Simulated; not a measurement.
# MgO (Periclase, Fm-3m): modes against uniaxial strain along [001], part 3 of 3

Aim: how do the optical modes of MgO (Periclase, Fm-3m) shift and split under this strain?

DFT PBEsol, scalar-relativistic, plane waves, PAW; PAW set soft_1.

So far, mean high-frequency dielectric constant: step 4 (modes at rest) 3.25; step 6 (strain 4 %) 3.27.

The database entry behind the starting cell differs from later determinations by our own check (about 0.1 % long), so it need not match the best structure at ambient conditions.

## 8. Modes of this member: uniaxial strain of -4 % along [001]

The zone-centre modes follow for uniaxial strain of -4 % along [001], with the response to a field.

input.yaml reads:

```yaml
crystal:
  lattice:
    - [0.0, 2.1291673792, 2.0231838857]
    - [2.1291673792, 0.0, 2.0231838857]
    - [2.1291673792, 2.1291673792, 0.0]
  atoms:
    - { symbol: O, position: [0.5, 0.5, 0.5] }
    - { symbol: Mg, position: [0.0, 0.0, 0.0] }
kpoints:
  mp_grid: { grid: [12, 12, 12] }
hamiltonian:
  xc: pbesol
  pseudopotentials: { kind: paw, paw: { folder: soft_1 }, xc_functional: pbe }
scf:
  occupations: { method: fixed }
output:
  eigenvalues: true
phonons:
  method: dfpt
  dielectric: true
  rigid_motions: translations
```

Started as:

```bash
dft run input.yaml --threads 4 --pin off --max-ram 10240MiB --backend cpu --events-out ev --progress --plain --runs-dir out
```

Numbers of over 12 decimals in the logs are rounded to 6 here.

What it wrote:

```text
[...]
Crystal: 2 atoms, lattice volume = 18.344 Å³
Basis set: ecut = 420 eV, 339 PW (Γ), exchange–correlation on 48×48×48 points (8 copies of the dense FFT grid, shifted against one another)
Bands: 12, of which v1, the nominal top of the filled ones, is band 8 counted from 1 (7 counted from 0)
Symmetry: 16 space group operations
k-points: 476 of 1728 (irreducible under 2 space group operations, time reversal used)
[...]
optical modes at Γ + LO–TO along q̂ = [1.0000, 0.0000, 0.0000]:
      ω (cm⁻¹)  modes    IR ((D/Å)²/amu)
[...]
optical modes at Γ + LO–TO along q̂ = [0.0000, 1.0000, 0.0000]:
      ω (cm⁻¹)  modes    IR ((D/Å)²/amu)
[...]
525.42      1             8.9651
        674.87      1             9.4486
  optical modes at Γ + LO–TO along q̂ = [0.0000, 0.0000, 1.0000]:
      ω (cm⁻¹)  modes    IR ((D/Å)²/amu)
        344.35      2            18.8972
        779.70      1             8.9651
[key lines of the parts left out:]
SCF converged after 8 iterations
Free energy (F): -2475.846275 eV
Fermi energy:    8.194722 eV
```

The job ended after 51 s (4 threads of Intel Xeon at 2.50GHz (Skylake/Cascade Lake), shared host; peak memory 0.63 GiB; 2.3 min of CPU time).

This step gave:

* sum-rule residual before enforcement: 6.00e-4 eV/Å²
* miss of the charge sum rule: 2.28e-5 e
* highest optical mode at the zone centre (no LO-TO term): 525.4 cm⁻¹
* lowest optical zone-centre mode: 344.4 cm⁻¹
* mean high-frequency dielectric constant: 3.221
* largest Born charge (third of the trace): -1.971 e
* mean static dielectric constant: 10.66
* top of the zone-centre spectrum with the field: 779.7 cm⁻¹

Without the LO-TO term. Patterns of degenerate modes are one choice out of their space. Modes at Γ, with each element's share of the kinetic energy:

| mode | frequency (cm⁻¹) | symmetry | O % | Mg % |
| --- | --- | --- | --- | --- |
| 1 | 0.0 | acoustic | 40 | 60 |
| 2 | 0.0 | acoustic | 40 | 60 |
| 3 | 0.0 | acoustic | 40 | 60 |
| 4 | 344.4 | Eu | 60 | 40 |
| 5 | 344.4 | Eu | 60 | 40 |
| 6 | 525.4 | A2u | 60 | 40 |

Displacements in mode 4 (344.4 cm⁻¹), the largest set to 1:
```
O1   1.00  0.00  0.00
Mg2 -0.66  0.00  0.00
```

Displacements in mode 6 (525.4 cm⁻¹), the largest set to 1:
```
O1   0.00  0.00  1.00
Mg2  0.00  0.00 -0.66
```

Transverse modes. Lines of the infrared spectrum (strongest = 100):

| position (cm⁻¹) | label | relative intensity |
| --- | --- | --- |
| 344 | Eu | 100 |
| 525 | A2u | 47 |

Without the LO-TO term the lowest optical mode is real, 344 cm⁻¹, and the highest lies at 525.4 cm⁻¹.

## 9. The series together

The members are set side by side, also those not shown above.

Stress is positive in compression; energies are extrapolated to zero smearing, and E0 is that at rest; the axis is the direction of the strain; the edges not held and the atoms are relaxed in each cell. State of the crystal along the series:

| strain (%) | stress along the axis (GPa) | free strain along [100] (%) | free strain along [010] (%) | E - E0 (meV/atom) | gap on mesh (eV) | ε∞ along the axis | ε∞ across the axis, mean | ε0 along the axis | ε0 across the axis, mean | largest Born charge in size, a third of the trace (e) | top mode with the field, highest of q along x, y and z (cm⁻¹) |
| --- | --- | --- | --- | --- | --- | --- | --- | --- | --- | --- | --- |
| -4 | 12.78 | 1.029 | 1.029 | 13.98 | 4.762 | 3.141 | 3.261 | 6.917 | 12.53 | 1.971 | 779.7 |
| -3 | 9.012 | 0.7533 | 0.7533 | 7.526 | 4.732 | 3.167 | 3.257 | 7.554 | 11.84 | 1.973 | 755.7 |
| -2 | 5.651 | 0.4901 | 0.4901 | 3.21 | 4.698 | 3.193 | 3.252 | 8.317 | 11.27 | 1.976 | 733.2 |
| -1 | 2.658 | 0.2386 | 0.2386 | 0.7762 | 4.661 | 3.219 | 3.249 | 9.24 | 10.79 | 1.978 | 712 |
| 0 | -0.005361 | 0 | 0 | 0 | 4.62 | 3.245 | 3.245 | 10.37 | 10.38 | 1.98 | 692.2 |
| 1 | -2.358 | -0.2322 | -0.2322 | 0.7248 | 4.551 | 3.271 | 3.242 | 11.79 | 10.02 | 1.983 | 695.8 |
| 2 | -4.438 | -0.4507 | -0.4507 | 2.698 | 4.481 | 3.298 | 3.239 | 13.61 | 9.704 | 1.985 | 699.1 |
| 3 | -6.267 | -0.6607 | -0.6607 | 5.793 | 4.411 | 3.324 | 3.236 | 15.98 | 9.428 | 1.987 | 702.1 |
| 4 | -7.87 | -0.862 | -0.862 | 9.874 | 4.341 | 3.35 | 3.233 | 19.21 | 9.183 | 1.988 | 705 |

Without the LO-TO term; optical modes are counted from below at rest and tracked from member to member by their patterns, and modes that stay within 0.3 cm⁻¹ of each other stand once; labels, where given, are those at rest; the edges not held and the atoms are relaxed in each cell. Optical modes along the series:

| strain (%) | optical mode 1 T1u, singlet (cm⁻¹) | optical mode 2 T1u, doublet (cm⁻¹) |
| --- | --- | --- |
| -4 | 525.4 | 344.4 |
| -3 | 489.3 | 356.6 |
| -2 | 454.3 | 367.7 |
| -1 | 420.3 | 377.8 |
| 0 | 387.1 | 387.1 |
| 1 | 354.8 | 395.9 |
| 2 | 323.1 | 403.9 |
| 3 | 291.9 | 411.3 |
| 4 | 260.9 | 418.3 |

Value and slope at zero strain of a cubic (a lower polynomial where under five rows exist) through the rows within 2 % of rest. Slopes at rest:

| mode | frequency (cm⁻¹) | shift per percent of strain (cm⁻¹) | shift per GPa of compressive stress (cm⁻¹) |
| --- | --- | --- | --- |
| optical mode 1 T1u, singlet | 387.1 | -32.71 | 13.07 |
| optical mode 2 T1u, doublet | 387.2 | 9 | -3.6 |

## 10. What came out

* members: 9
* highest optical mode at the zone centre (no LO-TO term), at rest: 387.1 cm⁻¹
* Young’s modulus along [001]: 250 GPa
* optical mode 1 T1u, singlet, shift per percent: -32.71 cm⁻¹
* optical mode 2 T1u, doublet, shift per percent: 9.00 cm⁻¹

What this shows: The stress changes by 2.50 GPa for each percent, a Young’s modulus of 250 GPa along [001]. For each percent the free edge responds with -0.24 %. The strain lowers the symmetry: the level at 387.1 cm⁻¹ splits, into 525.4 and 344.4 cm⁻¹ at -4 %. The fastest shift in the table of slopes is -32.7 cm⁻¹ for each percent (optical mode 1 T1u, singlet), or 13.1 cm⁻¹ for each GPa of compressive stress. For small strain, the measured shift of a line that Raman or infrared light can see, divided by its slope, estimates the stress, if the state of stress is of this kind. For infrared-active modes these slopes hold for the transverse lines; longitudinal ones carry the field and shift otherwise. These are harmonic frequencies at zero temperature: anharmonic shifts, linewidths and thermal expansion are left out. The PAW files were made for PBE; the program adapts parts of them to the functional of the run, but their partial waves stay those of PBE, an approximation that was not tested in this session. Only the zone centre was solved, so an instability at another wavevector cannot show here.

[Logs are printed without paths, hosts, clocks, repeated set-up lines and the standing remarks that a program may print on its own settings, such as how far it seeks lower states.]

[Hosts, paths, dates, database ids (printed as entryN), source tags and the programs' standing remarks are cut or masked in the printed files.]
